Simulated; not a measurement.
# CaZnC2O6 (R-3): C_Zn, q = +1

Wanted: the geometry of C_Zn at charge +1 in CaZnC2O6 (R-3), and the states that it brings. We take a cell of 80 host atoms with 1 Zn taken out and 1 C put in.

Method: plane-wave PAW DFT, PBEsol; relaxation and single points of a defect supercell at fixed charge in a uniform background.

**1. Set-up**

The cell holds 80 atoms: 8 Ca, 7 Zn, 17 C and 48 O. Its edges and angles: a = 11.991 Å, b = 11.991 Å, c = 11.991 Å, α = 47.3°, β = 47.3°, γ = 47.3°. It derives from CaZnC2O6 (space group R-3). Nearest the centre at fractional (0.250, 0.250, 0.750): C12 at 0.00 Å, O15 at 2.10 Å, O19 at 2.10 Å, O18 at 2.10 Å, O20 at 2.10 Å, O17 at 2.10 Å, O16 at 2.10 Å, C34 at 3.03 Å. The cell carries charge +1.

Screening for the image-charge correction: ε∞ = (3.38, 3.38, 2.61), ε0 = (10.54, 10.54, 8.61), from a response run on this crystal (DFPT, PBEsol) at that run's own cell.

The cell's shortest repeat is 9.6 Å.

The total moment is held at 1 μB.

**2. Geometry, PBEsol**

Random displacements of about 0.05 Å break the site symmetry at the start, so that the relaxation can reach a distorted minimum if there is one. Forces are taken at one point at (¼, ¼, ¼). The cell holds 1 electron fewer than the neutral one, with a uniform background that keeps it neutral on the whole. The electron count is odd, so at least one spin is unpaired; this run locks the moment at 1 μB.

Input file qp1_M1.relax/input.yaml:

```yaml
crystal:
  lattice:
    - [4.80970327, 2.77688344, 10.62710257]
    - [-4.80970327, 2.77688344, 10.62710257]
    - [0.0, -5.55376699, 10.62710255]
  atoms:
    - { symbol: Ca, position: [0.0, 0.0, 0.0] }
    - { symbol: Zn, position: [0.25, 0.25, 0.25] }
    - { symbol: C, position: [0.37886208, 0.37886208, 0.37886208] }
    - { symbol: C, position: [0.12113792, 0.12113792, 0.12113792] }
    - { symbol: O, position: [0.36525568, 0.01819241, 0.25096024] }
    - { symbol: O, position: [0.25096024, 0.36525568, 0.01819241] }
    - { symbol: O, position: [0.01819241, 0.25096024, 0.36525568] }
    - { symbol: O, position: [0.13474432, 0.48180759, 0.24903976] }
    - { symbol: O, position: [0.24903976, 0.13474432, 0.48180759] }
    - { symbol: O, position: [0.48180759, 0.24903976, 0.13474432] }
    - { symbol: Ca, position: [0.0, 0.0, 0.5] }
    - { symbol: C, position: [0.25, 0.25, 0.75] }
    - { symbol: C, position: [0.37886208, 0.37886208, 0.87886208] }
    - { symbol: C, position: [0.12113792, 0.12113792, 0.62113792] }
    - { symbol: O, position: [0.36525568, 0.01819241, 0.75096024] }
    - { symbol: O, position: [0.25096024, 0.36525568, 0.51819241] }
    - { symbol: O, position: [0.01819241, 0.25096024, 0.86525568] }
    - { symbol: O, position: [0.13474432, 0.48180759, 0.74903976] }
    - { symbol: O, position: [0.24903976, 0.13474432, 0.98180759] }
    - { symbol: O, position: [0.48180759, 0.24903976, 0.63474432] }
    - { symbol: Ca, position: [0.0, 0.5, 0.0] }
    - { symbol: Zn, position: [0.25, 0.75, 0.25] }
    - { symbol: C, position: [0.37886208, 0.87886208, 0.37886208] }
    - { symbol: C, position: [0.12113792, 0.62113792, 0.12113792] }
    - { symbol: O, position: [0.36525568, 0.51819241, 0.25096024] }
    - { symbol: O, position: [0.25096024, 0.86525568, 0.01819241] }
    - { symbol: O, position: [0.01819241, 0.75096024, 0.36525568] }
    - { symbol: O, position: [0.13474432, 0.98180759, 0.24903976] }
    - { symbol: O, position: [0.24903976, 0.63474432, 0.48180759] }
    - { symbol: O, position: [0.48180759, 0.74903976, 0.13474432] }
    - { symbol: Ca, position: [0.0, 0.5, 0.5] }
    - { symbol: Zn, position: [0.25, 0.75, 0.75] }
    - { symbol: C, position: [0.37886208, 0.87886208, 0.87886208] }
    - { symbol: C, position: [0.12113792, 0.62113792, 0.62113792] }
    - { symbol: O, position: [0.36525568, 0.51819241, 0.75096024] }
    - { symbol: O, position: [0.25096024, 0.86525568, 0.51819241] }
    - { symbol: O, position: [0.01819241, 0.75096024, 0.86525568] }
    - { symbol: O, position: [0.13474432, 0.98180759, 0.74903976] }
    - { symbol: O, position: [0.24903976, 0.63474432, 0.98180759] }
    - { symbol: O, position: [0.48180759, 0.74903976, 0.63474432] }
    - { symbol: Ca, position: [0.5, 0.0, 0.0] }
    - { symbol: Zn, position: [0.75, 0.25, 0.25] }
    - { symbol: C, position: [0.87886208, 0.37886208, 0.37886208] }
    - { symbol: C, position: [0.62113792, 0.12113792, 0.12113792] }
    - { symbol: O, position: [0.86525568, 0.01819241, 0.25096024] }
    - { symbol: O, position: [0.75096024, 0.36525568, 0.01819241] }
    - { symbol: O, position: [0.51819241, 0.25096024, 0.36525568] }
    - { symbol: O, position: [0.63474432, 0.48180759, 0.24903976] }
    - { symbol: O, position: [0.74903976, 0.13474432, 0.48180759] }
    - { symbol: O, position: [0.98180759, 0.24903976, 0.13474432] }
    - { symbol: Ca, position: [0.5, 0.0, 0.5] }
    - { symbol: Zn, position: [0.75, 0.25, 0.75] }
    - { symbol: C, position: [0.87886208, 0.37886208, 0.87886208] }
    - { symbol: C, position: [0.62113792, 0.12113792, 0.62113792] }
    - { symbol: O, position: [0.86525568, 0.01819241, 0.75096024] }
    - { symbol: O, position: [0.75096024, 0.36525568, 0.51819241] }
    - { symbol: O, position: [0.51819241, 0.25096024, 0.86525568] }
    - { symbol: O, position: [0.63474432, 0.48180759, 0.74903976] }
    - { symbol: O, position: [0.74903976, 0.13474432, 0.98180759] }
    - { symbol: O, position: [0.98180759, 0.24903976, 0.63474432] }
    - { symbol: Ca, position: [0.5, 0.5, 0.0] }
    - { symbol: Zn, position: [0.75, 0.75, 0.25] }
    - { symbol: C, position: [0.87886208, 0.87886208, 0.37886208] }
    - { symbol: C, position: [0.62113792, 0.62113792, 0.12113792] }
    - { symbol: O, position: [0.86525568, 0.51819241, 0.25096024] }
    - { symbol: O, position: [0.75096024, 0.86525568, 0.01819241] }
    - { symbol: O, position: [0.51819241, 0.75096024, 0.36525568] }
    - { symbol: O, position: [0.63474432, 0.98180759, 0.24903976] }
    - { symbol: O, position: [0.74903976, 0.63474432, 0.48180759] }
    - { symbol: O, position: [0.98180759, 0.74903976, 0.13474432] }
    - { symbol: Ca, position: [0.5, 0.5, 0.5] }
    - { symbol: Zn, position: [0.75, 0.75, 0.75] }
    - { symbol: C, position: [0.87886208, 0.87886208, 0.87886208] }
    - { symbol: C, position: [0.62113792, 0.62113792, 0.62113792] }
    - { symbol: O, position: [0.86525568, 0.51819241, 0.75096024] }
    - { symbol: O, position: [0.75096024, 0.86525568, 0.51819241] }
    - { symbol: O, position: [0.51819241, 0.75096024, 0.86525568] }
    - { symbol: O, position: [0.63474432, 0.98180759, 0.74903976] }
    - { symbol: O, position: [0.74903976, 0.63474432, 0.98180759] }
    - { symbol: O, position: [0.98180759, 0.74903976, 0.63474432] }
  host:
    repeats: [2, 2, 2]
    atoms:
      - { symbol: Ca, position: [0.0, 0.0, 0.0] }
      - { symbol: Zn, position: [0.5, 0.5, 0.5] }
      # ... 8 more atoms of the perfect host
total_charge: 1
basis:
  ecutwfc: 420
  xc_grid: 2
hamiltonian:
  xc: pbesol
kpoints:
  mp_grid: { grid: [1, 1, 1], shift: [0.25, 0.25, 0.25] }
magnetization:
  spin_polarized: true
  initial_magnetization: 1
  spin_locking: { lock_magnetization: hard }
scf:
  occupations: { method: fixed }
  max_iter: 60
output:
  forces: true
  charged_corrections:
    epsilon: [3.38, 3.38, 2.61]
    static_epsilon: [10.54, 10.54, 8.61]
    defect_position: [0.25, 0.25, 0.75]
relax:
  f_tol: 0.02
  max_steps: 80
  random_displacement: { amplitude: 0.05, seed: 1659 }
checkpoint:
  write: "../qp1_M1.relax.run"
  compress: false
  write_wavefunctions: true
  write_every: 100000
```

Command:

```
dft run input.yaml --threads 4 --pin off --max-ram 7536MiB --backend cpu --events-out ev --progress --plain --runs-dir out
```

Numbers of over 12 decimals in the logs are rounded to 6 here.

Output:

```text
[... repeated set-up lines and file paths are left out, and long positions are rounded to six places ...]
Engine: dft, x86_64-unknown-linux-gnu
Pseudopotentials: kind: paw
Pseudopotential: Ca, paw, valence charge 10, recommended cutoff 420 eV (normal), Ca.paw
Pseudopotential: Zn, paw, valence charge 12, recommended cutoff 420 eV (normal), Zn.paw
Pseudopotential: C, paw, valence charge 4, recommended cutoff 420 eV (normal), C.paw
Pseudopotential: O, paw, valence charge 6, recommended cutoff 420 eV (normal), O.paw
Functional definition: PBEsol
  exchange = pbesol_x
  correlation = pbesol_c
Crystal: 80 atoms, lattice volume = 851.613 Å³
Basis set: ecut = 420 eV, 16631 PW (Γ), exchange–correlation on 162×162×162 points (8 copies of the dense FFT grid, shifted against one another)
Bands: 340, of which v1, the nominal top of the filled ones, is band 260 counted from 1 (259 counted from 0)
Symmetry: 1 space group operations
k-points: 1
Non-local potential: Ca, projectors of the file, l = 0: 3, l = 1: 2, l = 2: 2
Non-local potential: Zn, projectors of the file, l = 0: 2, l = 1: 2, l = 2: 3, l = 3: 1
Non-local potential: C, projectors of the file, l = 0: 2, l = 1: 2, l = 2: 1
Non-local potential: O, projectors of the file, l = 0: 2, l = 1: 2, l = 2: 1
PAW form: soft (Blöchl's): semilocal exchange-correlation on the pseudo side does not see the compensation charge
PAW frozen core: Ca, regenerated for the run's functional, and the local potential with it (the file was generated under x = pbe(κ = 0.804, μ = 0.219515), c = pbe(β = 0.066725))
PAW frozen core: Zn, regenerated for the run's functional, and the local potential with it (the file was generated under x = pbe(κ = 0.804, μ = 0.219515), c = pbe(β = 0.066725))
PAW frozen core: C, regenerated for the run's functional, and the local potential with it (the file was generated under x = pbe(κ = 0.804, μ = 0.219515), c = pbe(β = 0.066725))
PAW frozen core: O, regenerated for the run's functional, and the local potential with it (the file was generated under x = pbe(κ = 0.804, μ = 0.219515), c = pbe(β = 0.066725))
PAW one-centre angular grid: Ca, 110 points (default); XC on 64 Gauss nodes
PAW one-centre angular grid: Zn, 590 points (default); XC on 64 Gauss nodes
PAW one-centre angular grid: C, 110 points (default); XC on 64 Gauss nodes
PAW one-centre angular grid: O, 110 points (default); XC on 64 Gauss nodes
Initial density: superposition of atomic densities (chi_scale 0.1, normalization cell, long waves kept (reshape's long-wave potential 0.45 eV rms))
Starting moments: Σ|m| = 1 μB on 80 of 80 sites
Initial wavefunctions: pseudopotential atomic-orbital guess
Functional: x = pbesol(κ = 0.804, μ = 0.123457), c = pbesol(β = 0.046)
SCF iter   1: F=—  HF=-68508.797888 eV  |F-HF|=—  |Δ(HF+E_count)|=         —  Δρ=6.33e-2 (↑6.11e-2 ↓6.33e-2)  dr2=1.62e2  dr2_m=1.21e-1  M=1.000 μB ∫|m|=1.033 μB  β_m=0.30  ethr=3.10e-3  ⟨swp⟩=8.0  Hψ=2860  notcnv=0  defer=156
preconditioner: auto → Resta (q_TF=auto, 2.512 Å⁻¹)  ε∞=3.9  [insulator: Δε(μ)=0.894 eV  Ē_g=16.729 eV  n_scr=218 (ndim 8)  ℏωp=28.5 eV  f_vac=0.000  ε∞_Penn≈3.9]
spin=Collinear: Resta preconditioning applied to the charge; magnetization (m = ρ↑ − ρ↓) channel mixes plain (no charge-response kernel on spin).
SCF iter   2: F=—  HF=-68473.994393 eV  |F-HF|=—  |Δ(HF+E_count)|=    3.48e1  Δρ=3.73e-2 (↑3.64e-2 ↓3.73e-2)  dr2=5.72e1  dr2_m=6.57e-2  M=1.000 μB ∫|m|=1.033 μB  β_m=0.49  ethr=3.10e-3  ⟨swp⟩=5.5  Hψ=1287  notcnv=0  defer=145
SCF iter   3: F=—  HF=-68456.207437 eV  |F-HF|=—  |Δ(HF+E_count)|=    1.78e1  Δρ=1.28e-2 (↑1.21e-2 ↓1.28e-2)  dr2=5.65e0  dr2_m=6.67e-2  M=1.000 μB ∫|m|=1.081 μB  β_m=0.59  ethr=3.10e-3  ⟨swp⟩=4.0  Hψ=1235  notcnv=0  defer=155
SCF iter   4: F=—  HF=-68455.140567 eV  |F-HF|=—  |Δ(HF+E_count)|=    1.07e0  Δρ=1.02e-2 (↑6.52e-3 ↓1.02e-2)  dr2=2.48e0  dr2_m=9.87e-2  M=1.000 μB ∫|m|=1.139 μB  β_m=0.57  ethr=1.09e-3  ⟨swp⟩=4.0  Hψ=1071  notcnv=0  defer=156
SCF iter   5: F=—  HF=-68454.939614 eV  |F-HF|=—  |Δ(HF+E_count)|=   2.01e-1  Δρ=5.90e-3 (↑3.17e-3 ↓5.90e-3)  dr2=8.19e-1  dr2_m=3.08e-2  M=1.000 μB ∫|m|=1.145 μB  β_m=0.56  ethr=4.78e-4  ⟨swp⟩=3.0  Hψ=1019  notcnv=0  defer=157
SCF iter   6: F=—  HF=-68454.867616 eV  |F-HF|=—  |Δ(HF+E_count)|=   7.20e-2  Δρ=5.85e-3 (↑1.68e-3 ↓5.85e-3)  dr2=5.31e-1  dr2_m=5.74e-2  M=1.000 μB ∫|m|=1.146 μB  β_m=0.60  ethr=1.58e-4  ⟨swp⟩=3.0  Hψ=1024  notcnv=0  defer=157
SCF iter   7: F=—  HF=-68454.889665 eV  |F-HF|=—  |Δ(HF+E_count)|=   2.20e-2  Δρ=4.19e-3 (↑1.83e-3 ↓4.19e-3)  dr2=3.48e-1  dr2_m=2.03e-2  M=1.000 μB ∫|m|=1.142 μB  β_m=0.51  ethr=1.02e-4  ⟨swp⟩=2.0  Hψ=908  notcnv=0  defer=157
SCF iter   8: F=—  HF=-68454.866068 eV  |F-HF|=—  |Δ(HF+E_count)|=   2.36e-2  Δρ=3.12e-3 (↑8.87e-4 ↓3.12e-3)  dr2=1.69e-1  dr2_m=1.43e-2  M=1.000 μB ∫|m|=1.139 μB  β_m=0.55  ethr=6.70e-5  ⟨swp⟩=2.0  Hψ=614  notcnv=0  defer=157
SCF iter   9: F=—  HF=-68454.863351 eV  |F-HF|=—  |Δ(HF+E_count)|=   2.72e-3  Δρ=3.12e-3 (↑4.84e-4 ↓3.12e-3)  dr2=1.17e-1  dr2_m=1.60e-2  M=1.000 μB ∫|m|=1.138 μB  β_m=0.41  ethr=3.25e-5  ⟨swp⟩=3.0  Hψ=684  notcnv=0  defer=157
SCF iter  10: F=—  HF=-68454.855356 eV  |F-HF|=—  |Δ(HF+E_count)|=   8.00e-3  Δρ=1.12e-3 (↑2.42e-4 ↓1.12e-3)  dr2=2.19e-2  dr2_m=2.24e-3  M=1.000 μB ∫|m|=1.139 μB  β_m=0.45  ethr=2.26e-5  ⟨swp⟩=2.0  Hψ=529  notcnv=0  defer=157
SCF iter  11: F=—  HF=-68454.857153 eV  |F-HF|=—  |Δ(HF+E_count)|=   1.80e-3  Δρ=5.62e-3 (↑1.88e-4 ↓5.62e-3)  dr2=4.44e-1  dr2_m=6.09e-2  M=1.000 μB ∫|m|=1.156 μB  β_m=0.35  ethr=4.23e-6  ⟨swp⟩=2.0  Hψ=756  notcnv=0  defer=156  recentre
SCF iter  12: F=—  HF=-68454.856134 eV  |F-HF|=—  |Δ(HF+E_count)|=   1.02e-3  Δρ=1.00e-3 (↑1.84e-4 ↓1.00e-3)  dr2=1.43e-2  dr2_m=1.73e-3  M=1.000 μB ∫|m|=1.139 μB  β_m=0.31  ethr=4.23e-6  ⟨swp⟩=2.0  Hψ=885  notcnv=0  defer=154
SCF iter  13: F=—  HF=-68454.855735 eV  |F-HF|=—  |Δ(HF+E_count)|=   3.98e-4  Δρ=6.86e-4 (↑1.45e-4 ↓6.86e-4)  dr2=7.58e-3  dr2_m=7.83e-4  M=1.000 μB ∫|m|=1.138 μB  β_m=0.37  ethr=2.76e-6  ⟨swp⟩=1.0  Hψ=527  notcnv=0  defer=154
SCF iter  14: F=—  HF=-68454.856661 eV  |F-HF|=—  |Δ(HF+E_count)|=   9.26e-4  Δρ=6.57e-4 (↑7.83e-5 ↓6.57e-4)  dr2=6.32e-3  dr2_m=7.94e-4  M=1.000 μB ∫|m|=1.138 μB  β_m=0.37  ethr=1.46e-6  ⟨swp⟩=1.0  Hψ=603  notcnv=0  defer=154
SCF iter  15: F=—  HF=-68454.856529 eV  |F-HF|=—  |Δ(HF+E_count)|=   1.33e-4  Δρ=4.62e-4 (↑4.56e-5 ↓4.62e-4)  dr2=3.36e-3  dr2_m=4.01e-4  M=1.000 μB ∫|m|=1.137 μB  β_m=0.37  ethr=1.22e-6  ⟨swp⟩=1.0  Hψ=527  notcnv=0  defer=154
[...]
relax step  14: F+E_penalty+E_count = -68460.96682943 eV  Δ(F+E_penalty+E_count) = +1.705e-1 eV  max|allowed force component| = 6.399e-1 eV/Å  Δτ_max = 0.2000 Å  (7 SCF iters, dr2 threshold 1.00e-4 eV, rejected (line search))
relax step  15: F+E_penalty+E_count = -68461.17724015 eV  Δ(F+E_penalty+E_count) = -3.990e-2 eV  max|allowed force component| = 3.420e-1 eV/Å  Δτ_max = 0.0584 Å  (11 SCF iters, accepted)
relax step  16: F+E_penalty+E_count = -68461.18155844 eV  Δ(F+E_penalty+E_count) = -4.318e-3 eV  max|allowed force component| = 1.241e-1 eV/Å  Δτ_max = 0.0225 Å  (6 SCF iters, dr2 threshold 1.80e-5 eV, accepted)
relax step  17: F+E_penalty+E_count = -68461.18448274 eV  Δ(F+E_penalty+E_count) = -2.924e-3 eV  max|allowed force component| = 8.748e-2 eV/Å  Δτ_max = 0.0086 Å  (6 SCF iters, dr2 threshold 2.03e-6 eV, accepted)
relax step  18: F+E_penalty+E_count = -68461.18527483 eV  Δ(F+E_penalty+E_count) = -7.921e-4 eV  max|allowed force component| = 3.073e-2 eV/Å  Δτ_max = 0.0052 Å  (5 SCF iters, dr2 threshold 1.01e-6 eV, accepted)
relax step  19: F+E_penalty+E_count = -68461.18577475 eV  Δ(F+E_penalty+E_count) = -4.999e-4 eV  max|allowed force component| = 3.037e-2 eV/Å  Δτ_max = 0.0070 Å  (7 SCF iters, accepted)
relax step  20: F+E_penalty+E_count = -68461.18604864 eV  Δ(F+E_penalty+E_count) = -2.739e-4 eV  max|allowed force component| = 2.137e-2 eV/Å  Δτ_max = 0.0085 Å  (8 SCF iters, accepted)
SCF iter   1: F=—  HF=-68461.185403 eV  |F-HF|=—  |Δ(HF+E_count)|=         —  Δρ=2.14e-4 (↑2.14e-4 ↓2.12e-4)  dr2=6.44e-4  dr2_m=7.05e-6  M=1.000 μB ∫|m|=1.048 μB  β_m=0.30  ethr=1.28e-6  ⟨swp⟩=4.0  Hψ=1341  notcnv=0  defer=157
SCF iter   2: F=—  HF=-68461.185279 eV  |F-HF|=—  |Δ(HF+E_count)|=   1.24e-4  Δρ=1.45e-4 (↑1.45e-4 ↓1.44e-4)  dr2=2.76e-4  dr2_m=3.86e-6  M=1.000 μB ∫|m|=1.048 μB  β_m=0.56  ethr=1.24e-7  ⟨swp⟩=2.0  Hψ=909  notcnv=0  defer=150
SCF iter   3: F=—  HF=-68461.185212 eV  |F-HF|=—  |Δ(HF+E_count)|=   6.75e-5  Δρ=3.38e-5 (↑3.38e-5 ↓3.35e-5)  dr2=2.23e-5  dr2_m=2.10e-7  M=1.000 μB ∫|m|=1.048 μB  β_m=0.55  ethr=5.31e-8  ⟨swp⟩=2.0  Hψ=984  notcnv=0  defer=150
SCF iter   4: F=—  HF=-68461.186158 eV  |F-HF|=—  |Δ(HF+E_count)|=   9.46e-4  Δρ=1.14e-5 (↑1.14e-5 ↓1.13e-5)  dr2=2.49e-6  dr2_m=2.59e-8  M=1.000 μB ∫|m|=1.048 μB  β_m=0.74  ethr=4.31e-9  ⟨swp⟩=2.0  Hψ=907  notcnv=0  defer=150
SCF iter   5: F=—  HF=-68461.186158 eV  |F-HF|=—  |Δ(HF+E_count)|=   1.62e-7  Δρ=3.48e-6 (↑3.47e-6 ↓3.48e-6)  dr2=3.60e-7  dr2_m=6.80e-10  M=1.000 μB ∫|m|=1.048 μB  β_m=0.72  ethr=4.80e-10  ⟨swp⟩=2.0  Hψ=995  notcnv=0  defer=150
SCF iter   6: F=-68461.186158 eV  HF=-68461.186158 eV  |F-HF|=2.18e-8  |Δ(HF+E_count)|=   1.01e-8  Δρ=1.77e-6 (↑1.77e-6 ↓1.75e-6)  dr2=6.50e-8  dr2_m=9.66e-11  M=1.000 μB ∫|m|=1.048 μB  ethr=1.93e-11  ⟨swp⟩=4.0  Hψ=2061  notcnv=0
SCF 21 converged in 6 iterations: F = -68461.186158 eV  dr2 = 6.50e-8
relax step  21: F+E_penalty+E_count = -68461.18615834 eV  Δ(F+E_penalty+E_count) = -1.097e-4 eV  max|allowed force component| = 1.603e-2 eV/Å  Δτ_max = 0.0036 Å  (6 SCF iters, accepted)
NSCF: frozen V_eff on 1 k-points
the band table was solved once a step of the walk had ended and its energy, with any forces and stress, was formed, with the checks that follow a solve (3019 applications of the Hamiltonian). They found nothing against the state; [...]
SCF converged after 6 iterations
Stability checked in part: among states of this total moment the steps that led to this state did not find it unstable. No probe was made; neither looks for a lower state of another moment (fixed_total_moment; see scf.lower_state_search)
Magnetization: 1.0000 μB (260.0000 up, 259.0000 down)
Absolute magnetization: 1.0509 μB (∫|ρ↑−ρ↓|, with the PAW one-centre terms)
Spin contamination: 0.0020 ħ² per cell (⟨S²⟩ above its minimum at these occupations)
Per-site moments (μB) at R_I (Å): [(5.214738637600316e-6, 0.930097), (5.506500891569574e-6, 0.850989), (0.00396401, 0.512306), [... 77 left out ...]
Free energy (F): -68461.186158 eV
Harris-Foulkes:  -68461.186158 eV  (|F-HF|=2.18e-8)
Internal energy: -68461.186158 eV  (E = F + TS)
E sigma→0 (E₀):  -68461.186158 eV
Fermi energy:    6.319649 (↑ 6.319649, ↓ 5.557933) eV
--- Per-component energies (eV) ---
  E_band       = -2076.992713
  E_kinetic    = 13085.757808
  E_local      = -39039.405531  (includes V_loc(G=0)·N_el)
  E_nonlocal   = 7669.973639
  E_hartree    = 14301.784750
  E_xc         = -6297.170286
  E_vxc        = -7164.531373  (∫ρ·V_xc dr)
  E_paw        = -28236.604177  (= ΣΔE_a)
  E_vpaw       = -5232.479169  (= ΣTr[D̂ρ^β])
  E_aug_tail   = 0.116425  (compensation charges beyond the density's cutoff)
  E_ewald      = -29954.223154
  E_core_change = 8.584367  (= ΣΔE_core)
  E_smearing   = -0.000000  (= −TS)
  E_closure    = -0.000000  (closes the sum)
  E_deformation_potential = 14.032129  (in the stress; not in F)
  Σ components = -68461.186158   (vs F -68461.186158, Δ=0.00e0)
--- Forces (eV/Å), atoms counted from 1 ---
  atom   1  Ca    -0.00111974    -0.00048875    -0.00085415
  atom   2  Zn     0.00327254    -0.00107566    -0.00248840
  atom   3  C     -0.00199576     0.00326522    -0.00091811
  [... 8 atoms left out ...]
  atom  12  C     -0.00811024     0.00159212    -0.00733121
  [... 2 atoms left out ...]
  atom  15  O     -0.00059832    -0.00119609    -0.00268284
  atom  16  O      0.00820026    -0.00405988     0.00117220
  atom  17  O     -0.00061721    -0.00136482    -0.00087455
  atom  18  O      0.00416128     0.00120601     0.00691113
  atom  19  O      0.00405385    -0.00186403    -0.00058851
  atom  20  O      0.00133134    -0.00226489     0.00224832
  [... 32 atoms left out ...]
  atom  53  C      0.00536831     0.00203439     0.00132379
  atom  54  C      0.00628539    -0.00191103    -0.00204810
  [... 26 atoms left out ...]
  max |Σ_I F_I| component: 1.82e-4 eV/Å
--- Charged-cell corrections in eV (Makov–Payne, q = +1.000 e, ε = [10.540, 10.540, 8.610]) ---
  F (periodic)     = -68461.186158  (uncorrected; the corrections below are reported, never added to it)
  E_corr1          = +0.214984  (monopole, q²α_M/2ε̄L, of the cell on which ε is isotropic)
  F Makov-Payne    = -68460.971175  (F + E_corr1; no measured alignment; for a localised charge, not one spread in a band: unchecked)
  no potential alignment in this run, which stands beside a crystal: run the host's input off dft write-host-input, and read the two finished runs by dft place-levels (neither reads a slab, a wire or a sheet, whose cell leaves a vacuum)
--- Band table (eV) ---
  k-point 0 ↑: bands = ["-32.7249", "-32.6284", "-32.5809", "-32.5424", [... 332 left out ...] "15.2048", "15.5026", "15.6294", "15.6877"]
  k-point 0 ↓: bands = ["-32.7247", "-32.6284", "-32.5806", "-32.5390", [... 332 left out ...] "15.2954", "15.5318", "15.6617", "15.7043"]
--- Relaxed structure (21 steps of the walk, 20 accepted, 0 SCFs on fresh bases) ---
  F+E_penalty+E_count = -68461.18615834 eV   max|allowed force component| = 1.603e-2 eV/Å
  atoms:
    - { symbol: Ca, position: [0.014378, -0.002079, -0.015196] }
    - { symbol: Zn, position: [0.257041, 0.252888, 0.244115] }
    - { symbol: C, position: [0.395142, 0.367157, 0.386147] }
    [... 8 atoms left out ...]
    - { symbol: C, position: [0.291834, 0.323565, 0.665694] }
    [... 2 atoms left out ...]
    - { symbol: O, position: [0.336178, -0.007957, 0.762911] }
    - { symbol: O, position: [0.266689, 0.362739, 0.543794] }
    - { symbol: O, position: [-0.002310, 0.255677, 0.856072] }
    - { symbol: O, position: [0.170353, 0.446066, 0.725497] }
    - { symbol: O, position: [0.241129, 0.149324, 1.012069] }
    - { symbol: O, position: [0.448201, 0.292778, 0.617748] }
    [... 32 atoms left out ...]
    - { symbol: C, position: [0.866966, 0.382367, 0.873989] }
    - { symbol: C, position: [0.593398, 0.136099, 0.625930] }
    [... 26 atoms left out ...]
```

It took 6.2 min on 4 threads of Intel Xeon 6975P-C (Granite Rapids), shared host; peak memory 3.5 GiB; 21 min of CPU time.

(Part 1 of 2 ends here.)

[Logs are printed without paths, hosts, clocks, repeated set-up lines and the standing remarks that a program may print on its own settings, such as how far it seeks lower states.]

[Hosts, paths, dates, database ids (printed as entryN), source tags and the programs' standing remarks are cut or masked in the printed files.]

[A defect's name tells the site on which it was built; relaxed atoms can leave that site.]

[For some hosts the program warned that the k-mesh of the response run may be too coarse for force constants and the static dielectric constant; such warnings are not shown here.]
